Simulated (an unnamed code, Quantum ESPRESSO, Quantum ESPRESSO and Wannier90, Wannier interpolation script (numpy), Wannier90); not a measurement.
# FeCo: anomalous Hall and Nernst conductivities from Wannier functions

How large a transverse current does the Berry curvature of FeCo drive, and how does it follow the filling?

Calculated with Quantum ESPRESSO and Wannier90; PBEsol, plane waves, spinors with spin–orbit coupling; Wannier interpolation.

## (1) The starting structure

It takes space group Pm-3m (No. 221, cubic). The conventional cell has a = 2.857 Å, b = 2.857 Å, c = 2.857 Å, α = 90.00°, β = 90.00°, γ = 90.00°. Nearest to Fe lie 8 Co at 2.47 Å. Nearest to Co lie 8 Fe at 2.47 Å. Farther neighbours are not listed.

The cell is taken from the Crystallography Open Database. 

## (2) The state with spin–orbit coupling

Anomalous and spin Hall currents need spin–orbit coupling here, so the states are spinors from the start. The run fixes the density and the energy scale for the windows of the Wannier step. With the coupling on, the direction of the moments lowers the symmetry and decides which components may be finite.

Starting order: parallel moments, majority spin along (0.00, 0.00, 1.00).

scf.in reads:

```
&control
  calculation = 'scf', prefix = 'w', outdir = './tmp', pseudo_dir = './pseudo'
/
&system
  ibrav = 0, nat = 2, ntyp = 2
  ecutwfc = 82
  occupations = 'smearing', smearing = 'fd', degauss = 0.003675
  nbnd = 55
  noncolin = .true., lspinorb = .true.
  starting_magnetization(1) = 0.262, angle1(1) = 0.0000, angle2(1) = 0.0000
  starting_magnetization(2) = 0.159, angle1(2) = 0.0000, angle2(2) = 0.0000
/
&electrons
  conv_thr = 1e-09, mixing_beta = 0.4, mixing_mode = 'plain', electron_maxstep = 100
/
CELL_PARAMETERS angstrom
 2.85700000 0.00000000 0.00000000
 0.00000000 2.85700000 0.00000000
 0.00000000 0.00000000 2.85700000
ATOMIC_SPECIES
 Fe 1.0 Fe.upf
 Co 1.0 Co.upf
ATOMIC_POSITIONS crystal
 Fe 0.50000000 0.50000000 0.50000000
 Co 0.00000000 0.00000000 0.00000000
K_POINTS automatic
 7 7 7 0 0 0
```

On the command line:

```
OMP_NUM_THREADS=1 mpirun -n 4 pw.x -nk 4 -in scf.in > scf.out
```

What it wrote:

```text
[excerpt: banner, timings and solver notes left out]
Program PWSCF v.7.5 starts
     bravais-lattice index     =            0
     lattice parameter (alat)  =       5.3989  a.u.
     unit-cell volume          =     157.3719 (a.u.)^3
     number of atoms/cell      =            2
     number of atomic types    =            2
     number of electrons       =        33.00
     number of Kohn-Sham states=           55
     kinetic-energy cutoff     =      82.0000  Ry
     charge density cutoff     =     328.0000  Ry
     scf convergence threshold =      1.0E-09
     mixing beta               =       0.4000
     number of iterations used =            8  plain     mixing
     Exchange-correlation= PBESOL
                           (   1   4  10   8   0   0   0)
     Noncollinear calculation with spin-orbit
     celldm(1)=   5.398948  celldm(2)=   0.000000  celldm(3)=   0.000000
     celldm(4)=   0.000000  celldm(5)=   0.000000  celldm(6)=   0.000000
     crystal axes: (cart. coord. in units of alat)
               a(1) = (   1.000000   0.000000   0.000000 )
               a(2) = (   0.000000   1.000000   0.000000 )
               a(3) = (   0.000000   0.000000   1.000000 )
     reciprocal axes: (cart. coord. in units 2 pi/alat)
               b(1) = (  1.000000  0.000000  0.000000 )
               b(2) = (  0.000000  1.000000  0.000000 )
               b(3) = (  0.000000  0.000000  1.000000 )
     PseudoPot. # 1 for Fe read from file:
     ./pseudo/Fe.upf
     Pseudo is Norm-conserving + core correction, Zval = 16.0
     Generated using ONCVPSP code by D. R. Hamann
     PseudoPot. # 2 for Co read from file:
     ./pseudo/Co.upf
     Pseudo is Norm-conserving + core correction, Zval = 17.0
     Generated using ONCVPSP code by D. R. Hamann
     atomic species   valence    mass     pseudopotential
     Fe               16.00     1.00000     Fe( 1.00)
     Co               17.00     1.00000     Co( 1.00)
     16 Sym. Ops., with inversion, found
   Cartesian axes
     site n.     atom                  positions (alat units)
         1        Fe     tau(   1) = (   0.5000000   0.5000000   0.5000000  )
         2        Co     tau(   2) = (   0.0000000   0.0000000   0.0000000  )
     number of k points=    40  Fermi-Dirac smearing, width (Ry)=  0.0037
                       cart. coord. in units 2pi/alat
        k(    1) = (   0.0000000   0.0000000   0.0000000), wk =   0.0029155
        k(    2) = (   0.0000000   0.0000000   0.1428571), wk =   0.0058309
[... cut ...]
    15.9128  15.9632  16.1502  16.2332  16.3100  16.7525  16.9837  17.0156
    18.6602  18.8170  18.8617  19.0553  19.6707  19.8991  20.6507  21.3340
    24.2618  25.5150  25.6356  26.6771  31.8212  32.3427  33.5483  33.9372
    34.7261  35.2030  36.1796  36.6684  42.1713  42.5950  42.9187
          k = 0.2857 0.4286 0.2857 (  1973 PWs)   bands (ev):
   -77.7890 -75.9300 -70.4499 -67.3688 -42.1570 -41.6986 -40.6619 -39.5057
   -39.0451 -38.7027 -37.3835 -36.9106 -36.2250 -33.8666 -33.3902 -33.0250
    13.4015  13.7282  14.0070  14.2118  14.4162  14.4510  14.7171  15.1589
    15.7633  15.9784  15.9938  16.1589  16.2341  16.3405  16.3640  16.5259
    18.7025  18.8267  19.0913  19.1644  19.5398  21.0606  21.1902  22.6634
    26.1301  27.1454  27.2680  28.0317  28.7542  29.4746  29.6062  30.1705
    33.8349  34.3518  36.0775  36.6145  44.0149  44.2451  45.8566
          k = 0.4286 0.4286 0.2857 (  1968 PWs)   bands (ev):
   -77.7881 -75.9290 -70.4483 -67.3670 -42.1616 -41.6982 -40.6679 -39.5098
   -39.0438 -38.7093 -37.3912 -36.9107 -36.2340 -33.8752 -33.3897 -33.0355
    13.4174  13.7091  13.9838  14.0459  14.8903  14.9300  14.9460  15.1331
    15.7402  15.7667  16.2338  16.2636  16.2771  16.3470  16.3806  16.4336
    18.7389  18.7595  19.3452  19.6439  20.6061  22.0055  22.1563  23.2387
    24.5701  25.7666  26.1508  27.1274  28.3525  29.0609  30.3401  30.9897
    31.1306  31.6729  33.1202  33.7208  46.3234  46.5094  47.4254
     the Fermi energy is    18.2015 ev
!    total energy              =    -556.01885327 Ry
     estimated scf accuracy    <          7.9E-10 Ry
     smearing contrib. (-TS)   =      -0.00073494 Ry
     internal energy E=F+TS    =    -556.01811833 Ry
     The total energy is F=E-TS. E is the sum of the following terms:
     one-electron contribution =    -237.75928824 Ry
     hartree contribution      =     139.79702562 Ry
     xc contribution           =     -90.83978628 Ry
     ewald contribution        =    -367.21606944 Ry
     total magnetization       =     0.00    -0.00     4.54 Bohr mag/cell
     absolute magnetization    =     4.82 Bohr mag/cell
     convergence has been achieved in  12 iterations
     XML data file, charge density, pseudopotentials, collected wavefunctions
     Called by init_run:
     Called by electrons:
     Called by c_bands:
     Called by *egterg:
     Called by h_psi:
                                        0.00s GPU  (     410 calls)
     General routines
     Parallel routines
=------------------------------------------------------------------------------=
   JOB DONE.
=------------------------------------------------------------------------------=
=------------------------------------------------------------------------------=
   JOB DONE.
=------------------------------------------------------------------------------=
```

The job ended after 81 s (4 MPI ranks of Intel Xeon at 2.50GHz (Skylake/Cascade Lake), shared host).

This step gave:

```
Fermi energy           : 18.20 eV
magnetization          : 0, 0, 4.54 μB
absolute magnetization : 4.82 μB
```

Spin moment in the sphere by atom:

| atom | x (μB) | y (μB) | z (μB) | size |
| --- | --- | --- | --- | --- |
| Fe1 | 0.00 | 0.00 | 2.85 | 2.85 |
| Co2 | 0.00 | 0.00 | 1.81 | 1.81 |

The run ends ferromagnetic, in the typed pattern.

## (3) Reference path

A path that lies mostly off the mesh serves as the test of the interpolation.

bands.in reads:

```
&control
  calculation = 'bands', prefix = 'w', outdir = './tmp', pseudo_dir = './pseudo', verbosity = 'low'
/
&system
  ibrav = 0, nat = 2, ntyp = 2
  ecutwfc = 82
  occupations = 'smearing', smearing = 'fd', degauss = 0.003675
  nbnd = 55
  noncolin = .true., lspinorb = .true.
  starting_magnetization(1) = 0.262, angle1(1) = 0.0000, angle2(1) = 0.0000
  starting_magnetization(2) = 0.159, angle1(2) = 0.0000, angle2(2) = 0.0000
/
&electrons
  conv_thr = 1e-09, mixing_beta = 0.4, mixing_mode = 'plain', electron_maxstep = 100, diago_full_acc = .true.
/
CELL_PARAMETERS angstrom
 2.85700000 0.00000000 0.00000000
 0.00000000 2.85700000 0.00000000
 0.00000000 0.00000000 2.85700000
ATOMIC_SPECIES
 Fe 1.0 Fe.upf
 Co 1.0 Co.upf
ATOMIC_POSITIONS crystal
 Fe 0.50000000 0.50000000 0.50000000
 Co 0.00000000 0.00000000 0.00000000
K_POINTS crystal_b
6
 0.00000000 0.00000000 0.00000000 10
 0.00000000 0.50000000 0.00000000 10
 0.50000000 0.50000000 0.00000000 10
 0.00000000 0.00000000 0.00000000 10
 0.50000000 0.50000000 0.50000000 10
 0.00000000 0.50000000 0.00000000 10
```

On the command line:

```
OMP_NUM_THREADS=1 mpirun -n 4 pw.x -nk 4 -in bands.in > bands.out
```

What it wrote:

```text
[excerpt: banner, timings and solver notes left out]
[banner, memory and clock lines left out]
     bravais-lattice index     =            0
     lattice parameter (alat)  =       5.3989  a.u.
     unit-cell volume          =     157.3719 (a.u.)^3
     number of atoms/cell      =            2
     number of atomic types    =            2
     number of electrons       =        33.00
     number of Kohn-Sham states=           55
     kinetic-energy cutoff     =      82.0000  Ry
     charge density cutoff     =     328.0000  Ry
     Exchange-correlation= PBESOL
[...]
-77.7917 -75.9329 -70.4556 -67.3752 -42.1479 -41.6800 -40.6515 -39.4931
   -39.0214 -38.6916 -37.3761 -36.8826 -36.2149 -33.8564 -33.3553 -33.0127
    12.7818  12.8651  13.3315  13.4824  14.3421  14.5179  15.2828  15.2853
    15.5942  15.5977  15.9801  16.2082  16.4973  17.0630  17.0946  17.1174
    17.2754  17.4218  17.8805  17.9527  17.9569  18.9342  19.2806  20.2644
    33.7976  33.7978  33.9542  33.9548  34.3813  34.4620  34.4626  34.6120
    34.6141  34.7475  34.8307  35.6308  36.5077  36.9266  36.9735
     XML data file, pseudopotentials, collected wavefunctions
                                        0.00s GPU  (     466 calls)
                                        0.00s GPU  (     466 calls)
```

It took 49 s on 4 MPI ranks; 3 min of CPU time.

## (4) States on the Wannier mesh

This interface needs every point of a uniform mesh, without symmetry, and many empty states for the outer window.

nscf.in reads:

```
&control
  calculation = 'nscf', prefix = 'w', outdir = './tmp', pseudo_dir = './pseudo', verbosity = 'low'
/
&system
  ibrav = 0, nat = 2, ntyp = 2
  ecutwfc = 82
  occupations = 'smearing', smearing = 'fd', degauss = 0.003675
  nbnd = 90
  noncolin = .true., lspinorb = .true.
  starting_magnetization(1) = 0.262, angle1(1) = 0.0000, angle2(1) = 0.0000
  starting_magnetization(2) = 0.159, angle1(2) = 0.0000, angle2(2) = 0.0000
  nosym = .true., noinv = .true.
/
&electrons
  conv_thr = 1e-09, mixing_beta = 0.4, mixing_mode = 'plain', electron_maxstep = 100, diago_full_acc = .true.
/
CELL_PARAMETERS angstrom
 2.85700000 0.00000000 0.00000000
 0.00000000 2.85700000 0.00000000
 0.00000000 0.00000000 2.85700000
ATOMIC_SPECIES
 Fe 1.0 Fe.upf
 Co 1.0 Co.upf
ATOMIC_POSITIONS crystal
 Fe 0.50000000 0.50000000 0.50000000
 Co 0.00000000 0.00000000 0.00000000
K_POINTS crystal
125
 0.0000000000 0.0000000000 0.0000000000 0.00800000
 0.0000000000 0.0000000000 0.2000000000 0.00800000
 0.0000000000 0.0000000000 0.4000000000 0.00800000
 ... (the rest of the uniform mesh)
```

On the command line:

```
OMP_NUM_THREADS=1 mpirun -n 4 pw.x -nk 4 -in nscf.in > nscf.out
```

What it wrote:

```text
[excerpt: banner, timings and solver notes left out]
[banner, memory and clock lines left out]
     bravais-lattice index     =            0
     lattice parameter (alat)  =       5.3989  a.u.
     unit-cell volume          =     157.3719 (a.u.)^3
     number of atoms/cell      =            2
     number of atomic types    =            2
     number of electrons       =        33.00
     number of Kohn-Sham states=           90
     kinetic-energy cutoff     =      82.0000  Ry
     charge density cutoff     =     328.0000  Ry
[...]
new r_m :   0.3572 (alat units)  1.9287 (a.u.) for type    2
     The potential is recalculated from file :
     ./tmp/w.save/charge-density
     Starting wfcs are   40 randomized atomic wfcs +   50 random wfcs
     Band Structure Calculation
     End of band structure calculation
     Number of k-points >= 100: set verbosity='high' to print the bands.
     the Fermi energy is    18.1947 ev
     (compare with:    18.2015 eV, computed in scf)
     XML data file, pseudopotentials, collected wavefunctions
                                        0.00s GPU  (    1179 calls)
                                        0.00s GPU  (    1179 calls)
```

Run time: 3.5 min. Hardware: 4 MPI ranks; 13 min of CPU time.

## (5) Overlaps, projections and spin matrices

Overlaps between neighbouring points give spreads and the position operator; the spin matrices serve the spin current.

pw2wan.in reads:

```
&inputpp
  outdir = './tmp', prefix = 'w', seedname = 'w'
  write_mmn = .true., write_amn = .true., write_spn = .true., spn_formatted = .true.
/
```

On the command line:

```
OMP_NUM_THREADS=1 mpirun -n 4 pw2wannier90.x -in pw2wan.in > pw2wannier90.out
```

What it wrote:

```text
[excerpt: banner, timings and solver notes left out]
[banner, memory and clock lines left out]
     Reading nscf_save data
     ./tmp/w.save/
     IMPORTANT: XC functional enforced from input :
     Exchange-correlation= PBESOL
                           (   1   4  10   8   0   0   0)
     Any further DFT definition will be discarded
     Please, verify this is what you really want
     Reading collected, re-writing distributed wavefunctions
      Spin CASE ( non-collinear )
  Wannier mode is: standalone
  -----------------
  *** Reading nnkp
  -----------------
[...]
0.500000    0.500000    0.500000  1  1  1    1.000000
[... cut ...]
  *** Compute  A projections
  Number of local k points =      125
  AMN calculated
  ---------------
  *** Compute  M
  ---------------
  Number of local k points =      125
  MMN calculated
  ------------------
  *** Compute  Spin
  ------------------
  Number of local k points =      125
  SPIN calculated
  *** Orbital terms are not computed
  *** SHC terms are not computed
  ----------------
  *** Write bands
  ----------------
  *** Plot info is not printed
  *** Parity info is not printed
  ------------
  *** Stop pp
  ------------
     Internal routines:
     Internal routines:
```

Elapsed: 78 s, on 4 MPI ranks; 4.8 min of CPU time.

## (6) Wannier90

The subspace is chosen for smoothness across the zone with the frozen states kept; with no localisation steps the functions are the projections of the trial orbitals on that subspace.

w.win reads:

```
num_wann = 36
num_bands = 74
exclude_bands = 1-16
dis_win_max = 68.15
dis_froz_max = 21.2
dis_num_iter = 100
dis_conv_tol = 1e-7
dis_mix_ratio = 0.8
num_iter = 0
conv_tol = 1e-6
conv_window = 4
num_print_cycles = 50
guiding_centres = true
spinors = true
spn_formatted = true
write_u_matrices = true
begin projections
f=0.500000,0.500000,0.500000:s;p;d
f=0.000000,0.000000,0.000000:s;p;d
end projections
begin unit_cell_cart
ang
 2.85700000 0.00000000 0.00000000
 0.00000000 2.85700000 0.00000000
 0.00000000 0.00000000 2.85700000
end unit_cell_cart
begin atoms_frac
Fe 0.50000000 0.50000000 0.50000000
Co 0.00000000 0.00000000 0.00000000
end atoms_frac
mp_grid = 5 5 5
begin kpoints
 0.0000000000 0.0000000000 0.0000000000
 0.0000000000 0.0000000000 0.2000000000
 0.0000000000 0.0000000000 0.4000000000
 ... (the rest of the uniform mesh)
end kpoints
```

On the command line:

```
OMP_NUM_THREADS=1 mpirun -n 4 wannier90.x w > wannier90.out
```

What it wrote:

```text
[excerpt: banners, tables of k-points and intermediate centres left out]
                                    SYSTEM
                                    ------
                              Lattice Vectors (Ang)
                    a_1     2.857000   0.000000   0.000000
                    a_2     0.000000   2.857000   0.000000
                    a_3     0.000000   0.000000   2.857000
                   Unit Cell Volume:      23.32012  (Ang^3)
                        Reciprocal-Space Vectors (Ang^-1)
                    b_1     2.199225   0.000000   0.000000
                    b_2     0.000000   2.199225   0.000000
                    b_3     0.000000   0.000000   2.199225
 *----------------------------------------------------------------------------*
 |   Site       Fractional Coordinate          Cartesian Coordinate (Ang)     |
 +----------------------------------------------------------------------------+
 | fe   1   0.50000   0.50000   0.50000   |    1.42850   1.42850   1.42850    |
 | co   1   0.00000   0.00000   0.00000   |    0.00000   0.00000   0.00000    |
 *----------------------------------------------------------------------------*
                                ------------
                                K-POINT GRID
                                ------------
             Grid size =  5 x  5 x  5      Total points =  125
 *---------------------------------- MAIN ------------------------------------*
 |  Number of Wannier Functions               :                36             |
 |  Number of Objective Wannier Functions     :                36             |
 |  Number of input Bloch states              :                74             |
[... cut ...]
  WF centre and spread    4  (  1.428500,  1.428500,  1.428500 )     1.62381430
  WF centre and spread    5  (  1.428500,  1.428500,  1.428500 )     1.58545792
  WF centre and spread    6  (  1.428500,  1.428500,  1.428500 )     1.62383443
  WF centre and spread    7  (  1.428500,  1.428500,  1.428500 )     1.58545792
  WF centre and spread    8  (  1.428500,  1.428500,  1.428500 )     1.62383443
  WF centre and spread    9  (  1.428500,  1.428500,  1.428500 )     0.51204366
  WF centre and spread   10  (  1.428500,  1.428500,  1.428500 )     0.57323117
  WF centre and spread   11  (  1.428500,  1.428500,  1.428500 )     0.51759336
  WF centre and spread   12  (  1.428500,  1.428500,  1.428500 )     0.55547068
  WF centre and spread   13  (  1.428500,  1.428500,  1.428500 )     0.51759336
  WF centre and spread   14  (  1.428500,  1.428500,  1.428500 )     0.55547068
  WF centre and spread   15  (  1.428500,  1.428500,  1.428500 )     0.51204743
  WF centre and spread   16  (  1.428500,  1.428500,  1.428500 )     0.57324477
  WF centre and spread   17  (  1.428500,  1.428500,  1.428500 )     0.51760143
  WF centre and spread   18  (  1.428500,  1.428500,  1.428500 )     0.55547350
  WF centre and spread   19  ( -0.000000,  0.000000, -0.000000 )     1.60617539
  WF centre and spread   20  (  0.000000, -0.000000,  0.000000 )     1.61701602
  WF centre and spread   21  ( -0.000000,  0.000000,  0.000000 )     1.54151483
  WF centre and spread   22  ( -0.000000, -0.000000,  0.000000 )     1.55946431
  WF centre and spread   23  (  0.000000,  0.000000,  0.000000 )     1.54148565
  WF centre and spread   24  ( -0.000000, -0.000000, -0.000000 )     1.55949622
  WF centre and spread   25  (  0.000000, -0.000000, -0.000000 )     1.54148565
  WF centre and spread   26  (  0.000000,  0.000000,  0.000000 )     1.55949622
  WF centre and spread   27  (  0.000000, -0.000000,  0.000000 )     0.48733504
  WF centre and spread   28  (  0.000000,  0.000000,  0.000000 )     0.52361308
  WF centre and spread   29  (  0.000000, -0.000000, -0.000000 )     0.50496166
  WF centre and spread   30  ( -0.000000,  0.000000, -0.000000 )     0.52278541
  WF centre and spread   31  (  0.000000,  0.000000,  0.000000 )     0.50496166
  WF centre and spread   32  (  0.000000,  0.000000,  0.000000 )     0.52278541
  WF centre and spread   33  ( -0.000000, -0.000000,  0.000000 )     0.48733983
  WF centre and spread   34  ( -0.000000,  0.000000,  0.000000 )     0.52361669
  WF centre and spread   35  (  0.000000,  0.000000, -0.000000 )     0.50496369
  WF centre and spread   36  ( -0.000000, -0.000000,  0.000000 )     0.52279417
  Sum of centres and spreads ( 25.713000, 25.713000, 25.713000 )    35.99317209
         Spreads (Ang^2)       Omega I      =    19.650023006
        ================       Omega D      =     0.000002238
                               Omega OD     =    16.343146850
    Final Spread (Ang^2)       Omega Total  =    35.993172093
 Writing checkpoint file w.chk... done
 *---------------------------------------------------------------------------*
 |                               PLOTTING                                    |
 *---------------------------------------------------------------------------*
 *===========================================================================*
 *===========================================================================*
 All done: wannier90 exiting
```

Read from the output:

- gauge-invariant spread: 19.65 Å²
- diagonal spread: 2.24e-6 Å²
- off-diagonal spread: 16.34 Å²
- total spread: 35.99 Å²

(Part 1 of 3 ends here.)

[Logs and program files are shortened in this print: banners, set-up blocks, solver, clock and traceback lines can be left out without a mark of their own.]

[Logs are printed without paths, hosts, clocks, repeated set-up lines and the standing remarks that a program may print on its own settings, such as how far it seeks lower states.]

[Hosts, paths, dates, database ids (printed as entryN), source tags and the programs' standing remarks are cut or masked in the printed files.]

[Where a cell is said to come from a database of computed structures, the database is the Materials Project.]

[Lattice constants of own cells that a recipe calls measured were typed without a cited source.]
